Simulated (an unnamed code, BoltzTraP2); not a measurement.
**Strain and the band edges of CdTe**

Aim: how do the band edges of CdTe move and split under small strains?

Method: DFT PBEsol, scalar-relativistic, plane waves, PAW, in the unnamed code.

The database entry behind the starting cell differs from later determinations by our own check (an axis about 1.1 % short against later determinations), so it need not match the best structure at ambient conditions.

### Step 1. Starting point

It takes space group F-43m (No. 216, cubic). Conventional cell: a = 6.410 Å, b = 6.410 Å, c = 6.410 Å, α = 90.00°, β = 90.00°, γ = 90.00°. Nearest to Cd lie 4 Te at 2.78 Å. Te has 4 Cd at 2.78 Å nearest. Farther neighbours and most contacts between anions are not listed.

Structure file:

```cif
data_structure
_symmetry_space_group_name_H-M 'F-43m'
_symmetry_Int_Tables_number 216
_cell_length_a 6.4100
_cell_length_b 6.4100
_cell_length_c 6.4100
_cell_angle_alpha 90.000
_cell_angle_beta 90.000
_cell_angle_gamma 90.000
_cell_volume 263.37
loop_
_atom_site_label
_atom_site_type_symbol
_atom_site_symmetry_multiplicity
_atom_site_Wyckoff_symbol
_atom_site_fract_x
_atom_site_fract_y
_atom_site_fract_z
_atom_site_occupancy
Cd1 Cd 4 a 0.00000 0.00000 0.00000 1
Te1 Te 4 c 0.25000 0.25000 0.25000 1
```

### Step 2. The cell as tabulated

The cell keeps its given size, so that the results do not carry the functional's error in volume. Symmetry or small forces leave the ions in place.

input.yaml

```yaml
crystal:
  lattice:
    - [0.0, 3.205, 3.205]
    - [3.205, 0.0, 3.205]
    - [3.205, 3.205, 0.0]
  atoms:
    - { symbol: Cd, position: [0.0, 0.0, 0.0] }
    - { symbol: Te, position: [0.75, 0.75, 0.75] }
kpoints:
  mp_grid: { grid: [8, 8, 8] }
hamiltonian:
  xc: pbesol
scf:
  occupations: { method: gaussian, width: 0.02 }
output:
  forces: true
  stress: true
  eigenvalues: true
  populations: true
  write_density: true
  write_potential: true
  elf: true
  volumetric_format: npy
```

On the command line:

```bash
dft run input.yaml --threads 4 --pin off --max-ram 9216MiB --backend cpu --events-out ev --progress --plain --runs-dir out
```

Numbers of over 12 decimals in the logs are rounded to 6 here.

The log of the run:

```text
Engine: dft, x86_64-unknown-linux-gnu
Pseudopotentials: kind: paw
Pseudopotential: Cd, paw, valence charge 20, recommended cutoff 420 eV (normal), Cd.paw
Pseudopotential: Te, paw, valence charge 16, recommended cutoff 420 eV (normal), Te.paw
Functional definition: PBEsol
  exchange = pbesol_x
  correlation = pbesol_c
Crystal: 2 atoms, lattice volume = 65.844 Å³
[...]
k-point 1: bands = [... 14 lower, -0.2811, 6.5206, 7.6485, 7.6485, 9.4515, 12.3173, 12.5643, 12.5643]
  k-point 2: bands = [... 14 lower, -0.2808, 4.9502, 7.3356, 7.3356, 9.7610, 12.9139, 12.9139, 13.1290]
  k-point 28: bands = [... 14 lower, 0.3328, 3.4188, 5.3167, 5.4290, 12.1341, 12.3799, 13.3227, 13.9971]
--- Löwdin populations: 2 sites ---
  site symbol       q [e]
     0     Cd     18.8536
     1     Te     16.9189
  spilling = 0.006317 (of n_electrons = 36.000000)
[key lines of the parts left out:]
SCF converged after 7 iterations
Free energy (F): -15086.330741 eV
Fermi energy:    8.176344 eV
P = ⅓ Tr σ = 1.6657 GPa (16.657 kbar)
```

Wall time 1 s (4 threads of Intel Xeon Platinum 8559C (Emerald Rapids), shared host); peak memory 0.43 GiB.

Numbers from this step:

```yaml
free_energy: -15086.3307 eV
pressure: 1.666 GPa
energy_per_atom: -7543.1654 eV
volume_per_atom: 32.92 Å³
vbm_k: 0, 0, 0
cbm_k: 0, 0, 0
gap_on_the_ground_state_mesh: 0.7573 eV
direct_gap_on_the_ground_state_mesh: 0.7573 eV
```

At this level the gap is 0.76 eV on the k-mesh of the self-consistent run, which can miss the band edges.

### Step 3. Curvature at the band edges

Central differences along 13 directions give the curvature at each extremum. Two step lengths are used, which the caption names.

input.yaml, the sections that differ from step 2:

```yaml
scf:
  occupations: { method: gaussian, width: 0.01 }
  n_extra_bands: 8
output:
  eigenvalues: true
  eigenstates:
    kpoints:
      - [0.0, 0.0, 0.0]
      - [0.0, 0.004080733, 0.004080733]
      - [0.004080733, 0.0, 0.004080733]
      - [0.004080733, 0.004080733, 0.0]
      - [0.002885514, 0.002885514, 0.005771028]
      - [-0.002885514, 0.002885514, 0.0]
      - [0.002885514, 0.005771028, 0.002885514]
      - [-0.002885514, 0.0, 0.002885514]
      [... 98 more points cut here ...]
checkpoint:
  read: start.run
  write: ck
  compress: false
  write_wavefunctions: false
  write_every: 100000
# crystal, kpoints, hamiltonian: as in step 2
```

The log of the run:

```text
Warning: checkpoint.read: basis.xc_grid differs: saved 2, current 1 (points along each axis for each point of the dense box; where the key is left out runs that use forces, runs that use the stress, dielectric runs by a finite field, finite-displacement phonons, runs of phonons.displacement_patterns under a GGA or a meta-GGA, phonons by method: dfpt, dielectric runs by the response, runs on support functions, runs on [...]
[...]
--- Band table (eV; the first three rows and the last of 29) ---
  k-point 0: bands = [... 14 lower, -0.2800, 7.7975, 7.7975, 7.7975, 8.5547, 12.3411, 12.3411, 12.3411, ... 4 higher]
  k-point 1: bands = [... 14 lower, -0.2811, 6.5206, 7.6486, 7.6486, 9.4516, 12.3173, 12.5643, 12.5643, ... 4 higher]
  k-point 2: bands = [... 14 lower, -0.2808, 4.9502, 7.3357, 7.3357, 9.7611, 12.9139, 12.9139, 13.1290, ... 4 higher]
  k-point 28: bands = [... 14 lower, 0.3328, 3.4188, 5.3167, 5.4290, 12.1341, 12.3799, 13.3227, 13.9971, ... 4 higher]
[key lines of the parts left out:]
SCF converged after 2 iterations
Free energy (F): -15086.330744 eV
Fermi energy:    8.176154 eV
```

Run time: 2.1 s. Hardware: 4 threads; peak memory 0.44 GiB; 7.5 s of CPU time.

This step gave:

```yaml
gap: 0.7573 eV
least_direct_gap_at_the_extrema: 0.7573 eV
```

Principal masses from central differences at 0.008 and 0.03 1/Å; none where several bands meet, where no mass tensor could be fitted or where the gap at the point is too small for a parabola. Band extrema:

```
      band  point  k1  k2  k3  valleys in the zone  degeneracy  E - E_VBM (eV)  direct gap there (eV)  m1 (m_e)  m2 (m_e)  m3 (m_e)  DOS mass of one valley (m_e)  conductivity mass (m_e)  non-parabolicity (1/eV)
conduction      Γ   0   0   0                    1           1          0.7573                 0.7573    0.0611    0.0611    0.0611                        0.0611                   0.0611                      1.4
   valence      Γ   0   0   0                    1           3               0                 0.7573         -         -         -                             -                        -                        -
```

The refined gap is 0.757 eV, within a few meV of the value on the ground-state mesh. The valence top is threefold here, which spin–orbit coupling would split.

### Step 4. Strained cell: uniform, +0.5 %

Uniform scaling of the cell gives the volume potentials and the stiffness against it.

The cell differs from the one that the last finished run ended in (a 4.533 → 4.555 Å, b 4.533 → 4.555 Å, c 4.533 → 4.555 Å).

input.yaml

```yaml
crystal:
  lattice:
    - [0.0, 3.221025, 3.221025]
    - [3.221025, 0.0, 3.221025]
    - [3.221025, 3.221025, 0.0]
  atoms:
    - { symbol: Cd, position: [0.0, 0.0, 0.0] }
    - { symbol: Te, position: [0.75, 0.75, 0.75] }
kpoints:
  mp_grid: { grid: [6, 6, 6] }
hamiltonian:
  xc: pbesol
scf:
  occupations: { method: gaussian, width: 0.01 }
  n_extra_bands: 8
output:
  forces: true
  stress: true
  eigenvalues: true
  eigenstates: { kpoints: [[0.0, 0.0, 0.0], [0.0, 0.0, 0.0]] }
  write_potential: true
  volumetric_format: npy
```

The log of the run:

```text
[...]
Crystal: 2 atoms, lattice volume = 66.836 Å³
Basis set: ecut = 420 eV, 1291 PW (Γ), exchange–correlation on 64×64×64 points (8 copies of the dense FFT grid, shifted against one another)
Bands: 26, of which v1, the nominal top of the filled ones, is band 18 counted from 1 (17 counted from 0)
Symmetry: 24 space group operations
[...]
k-points: 16 of 216 (time reversal used)
[...]
k-point 0: bands = [... 14 lower, -0.4548, 7.5827, 7.5827, 7.5827, 8.2938, 12.1349, 12.1349, 12.1349, ... 4 higher]
  k-point 1: bands = [... 14 lower, -0.4562, 5.7891, 7.3436, 7.3436, 9.4031, 12.2395, 12.4834, 12.4834, ... 4 higher]
  k-point 2: bands = [... 14 lower, -0.3621, 3.8925, 6.9462, 6.9462, 9.4503, 12.7689, 12.7689, 13.7777, ... 4 higher]
  k-point 15: bands = [... 14 lower, 0.1142, 3.2422, 5.2769, 5.3621, 11.2611, 11.2788, 14.2326, 14.5149, ... 4 higher]
[key lines of the parts left out:]
SCF converged after 6 iterations
Free energy (F): -15086.332813 eV
Fermi energy:    7.938323 eV
P = ⅓ Tr σ = 0.9744 GPa (9.744 kbar)
```

It took 0.87 s on 4 threads; peak memory 0.42 GiB; 2.5 s of CPU time.

From the run's Fermi level; bands 1 to 18 are filled. Levels at the listed points:

```
k1  k2  k3  band 16 (eV)  band 17 (eV)  band 18 (eV)  band 19 (eV)  band 20 (eV)  band 21 (eV)
 0   0   0       -0.3556       -0.3556       -0.3556        0.3555         4.197         4.197
 0   0   0       -0.3556       -0.3556       -0.3556        0.3555         4.197         4.197
```

The pressure is 0.97 GPa.

The run ends at a pressure of 0.97 GPa.

### Step 5. Strained cell: uniform, -0.5 %

The opposite sign, so that central differences cancel the even orders.

The cell differs from the one that the last finished run ended in (a 4.555 → 4.510 Å, b 4.555 → 4.510 Å, c 4.555 → 4.510 Å).

input.yaml, as its differences from that of step 4:

```diff
@@ -2,5 +2,5 @@
   lattice:
-    - [0.0, 3.221025, 3.221025]
-    - [3.221025, 0.0, 3.221025]
-    - [3.221025, 3.221025, 0.0]
+    - [0.0, 3.188975, 3.188975]
+    - [3.188975, 0.0, 3.188975]
+    - [3.188975, 3.188975, 0.0]
   atoms:
```

The log of the run:

```text
[...]
Crystal: 2 atoms, lattice volume = 64.861 Å³
Basis set: ecut = 420 eV, 1243 PW (Γ), exchange–correlation on 64×64×64 points (8 copies of the dense FFT grid, shifted against one another)
Bands: 26, of which v1, the nominal top of the filled ones, is band 18 counted from 1 (17 counted from 0)
Symmetry: 24 space group operations
[...]
k-points: 16 of 216 (time reversal used)
[...]
k-point 0: bands = [... 14 lower, -0.1046, 8.0244, 8.0244, 8.0244, 8.8246, 12.5530, 12.5530, 12.5530, ... 4 higher]
  k-point 1: bands = [... 14 lower, -0.1063, 6.1901, 7.7699, 7.7699, 9.9135, 12.6951, 12.9160, 12.9160, ... 4 higher]
  k-point 2: bands = [... 14 lower, -0.0154, 4.2092, 7.3498, 7.3498, 9.9251, 13.2031, 13.2031, 14.2949, ... 4 higher]
  k-point 15: bands = [... 14 lower, 0.5086, 3.5331, 5.5971, 5.6747, 11.6715, 11.7656, 14.7326, 15.0048, ... 4 higher]
[key lines of the parts left out:]
SCF converged after 6 iterations
Free energy (F): -15086.311918 eV
Fermi energy:    8.424559 eV
P = ⅓ Tr σ = 2.4538 GPa (24.538 kbar)
```

Elapsed: 0.91 s, on 4 threads; peak memory 0.41 GiB.

From the run's Fermi level; bands 1 to 18 are filled. Levels at the listed points:

```csv
k1,k2,k3,band 16 (eV),band 17 (eV),band 18 (eV),band 19 (eV),band 20 (eV),band 21 (eV)
0,0,0,-0.4002,-0.4002,-0.4002,0.4001,4.128,4.128
0,0,0,-0.4002,-0.4002,-0.4002,0.4001,4.128,4.128
```

The pressure is 2.45 GPa.

The run ends at a pressure of 2.45 GPa.

### Step 6. Strained cell: along z, +0.5 %

A stretch along z lowers the symmetry: it can split degenerate edges and shift valleys on the z axis against those on x and y.

The cell differs from the one that the last finished run ended in (a 4.510 → 4.544 Å, b 4.510 → 4.544 Å, c 4.510 → 4.533 Å).

input.yaml, as its differences from that of step 5:

```diff
@@ -2,5 +2,5 @@
   lattice:
-    - [0.0, 3.188975, 3.188975]
-    - [3.188975, 0.0, 3.188975]
-    - [3.188975, 3.188975, 0.0]
+    - [0.0, 3.205, 3.221025]
+    - [3.205, 0.0, 3.221025]
+    - [3.205, 3.205, 0.0]
   atoms:
```

The log of the run:

```text
[...]
Crystal: 2 atoms, lattice volume = 66.173 Å³
Basis set: ecut = 420 eV, 1259 PW (Γ), exchange–correlation on 64×64×64 points (8 copies of the dense FFT grid, shifted against one another)
Bands: 26, of which v1, the nominal top of the filled ones, is band 18 counted from 1 (17 counted from 0)
Symmetry: 8 space group operations
[...]
k-points: 30 of 216 (time reversal used)
[...]
k-point 0: bands = [... 14 lower, -0.3386, 7.7162, 7.7335, 7.7335, 8.4683, 12.2725, 12.2725, 12.2731, ... 4 higher]
  k-point 1: bands = [... 14 lower, -0.3402, 5.9209, 7.4759, 7.4915, 9.5711, 12.3884, 12.6243, 12.6283, ... 4 higher]
  k-point 2: bands = [... 14 lower, -0.2475, 3.9966, 7.0677, 7.0900, 9.6064, 12.8995, 12.9241, 13.9487, ... 4 higher]
  k-point 29: bands = [... 14 lower, 0.1677, 3.2320, 5.7643, 5.7643, 10.1772, 10.3544, 16.5514, 16.9489, ... 4 higher]
[key lines of the parts left out:]
SCF converged after 6 iterations
Free energy (F): -15086.327757 eV
Fermi energy:    8.100959 eV
P = ⅓ Tr σ = 1.4434 GPa (14.434 kbar)
```

Wall time 1.4 s (4 threads); peak memory 0.44 GiB.

From the run's Fermi level; bands 1 to 18 are filled. Levels at the listed points:

| k1 | k2 | k3 | band 16 (eV) | band 17 (eV) | band 18 (eV) | band 19 (eV) | band 20 (eV) | band 21 (eV) |
| --- | --- | --- | --- | --- | --- | --- | --- | --- |
| 0 | 0 | 0 | -0.3847 | -0.3675 | -0.3675 | 0.3674 | 4.171 | 4.171 |
| 0 | 0 | 0 | -0.3847 | -0.3675 | -0.3675 | 0.3674 | 4.171 | 4.171 |

The run ends at a pressure of 1.44 GPa.

### Step 7. Strained cell: along z, -0.5 %

The opposite sign, so that central differences cancel the even orders.

The cell differs from the one that the last finished run ended in (a 4.544 → 4.521 Å, b 4.544 → 4.521 Å, γ 59.8 → 60.2°).

input.yaml, as its differences from that of step 6:

```diff
@@ -2,4 +2,4 @@
   lattice:
-    - [0.0, 3.205, 3.221025]
-    - [3.205, 0.0, 3.221025]
+    - [0.0, 3.205, 3.188975]
+    - [3.205, 0.0, 3.188975]
     - [3.205, 3.205, 0.0]
```

The log of the run:

```text
[...]
Crystal: 2 atoms, lattice volume = 65.514 Å³
Basis set: ecut = 420 eV, 1243 PW (Γ), exchange–correlation on 64×64×64 points (8 copies of the dense FFT grid, shifted against one another)
Bands: 26, of which v1, the nominal top of the filled ones, is band 18 counted from 1 (17 counted from 0)
Symmetry: 8 space group operations
[...]
k-points: 30 of 216 (time reversal used)
[...]
k-point 0: bands = [... 14 lower, -0.2218, 7.8692, 7.8692, 7.8864, 8.6453, 12.4117, 12.4122, 12.4122, ... 4 higher]
  k-point 1: bands = [... 14 lower, -0.2235, 6.0545, 7.6179, 7.6336, 9.7413, 12.5402, 12.7676, 12.7734, ... 4 higher]
  k-point 2: bands = [... 14 lower, -0.1319, 4.1021, 7.2021, 7.2247, 9.7647, 13.0441, 13.0690, 14.1211, ... 4 higher]
  k-point 29: bands = [... 14 lower, 0.3083, 3.3627, 5.8453, 5.8453, 10.2740, 10.4453, 16.8043, 17.1468, ... 4 higher]
[key lines of the parts left out:]
SCF converged after 6 iterations
Free energy (F): -15086.320819 eV
Fermi energy:    8.265831 eV
P = ⅓ Tr σ = 1.9362 GPa (19.362 kbar)
```

Wall time 1.3 s (4 threads); peak memory 0.45 GiB; 4.1 s of CPU time.

From the run's Fermi level; bands 1 to 18 are filled. Levels at the listed points:

| k1 | k2 | k3 | band 16 (eV) | band 17 (eV) | band 18 (eV) | band 19 (eV) | band 20 (eV) | band 21 (eV) |
| --- | --- | --- | --- | --- | --- | --- | --- | --- |
| 0 | 0 | 0 | -0.3966 | -0.3966 | -0.3794 | 0.3794 | 4.146 | 4.146 |
| 0 | 0 | 0 | -0.3966 | -0.3966 | -0.3794 | 0.3794 | 4.146 | 4.146 |

The run ends at a pressure of 1.94 GPa.

(Part 1 of 2 ends here.)

[Launcher and loader lines and one remark on files are left out of these logs.]

[Logs are printed without paths, hosts, clocks, repeated set-up lines and the standing remarks that a program may print on its own settings, such as how far it seeks lower states.]

[Hosts, paths, dates, database ids (printed as entryN), source tags and the programs' standing remarks are cut or masked in the printed files.]
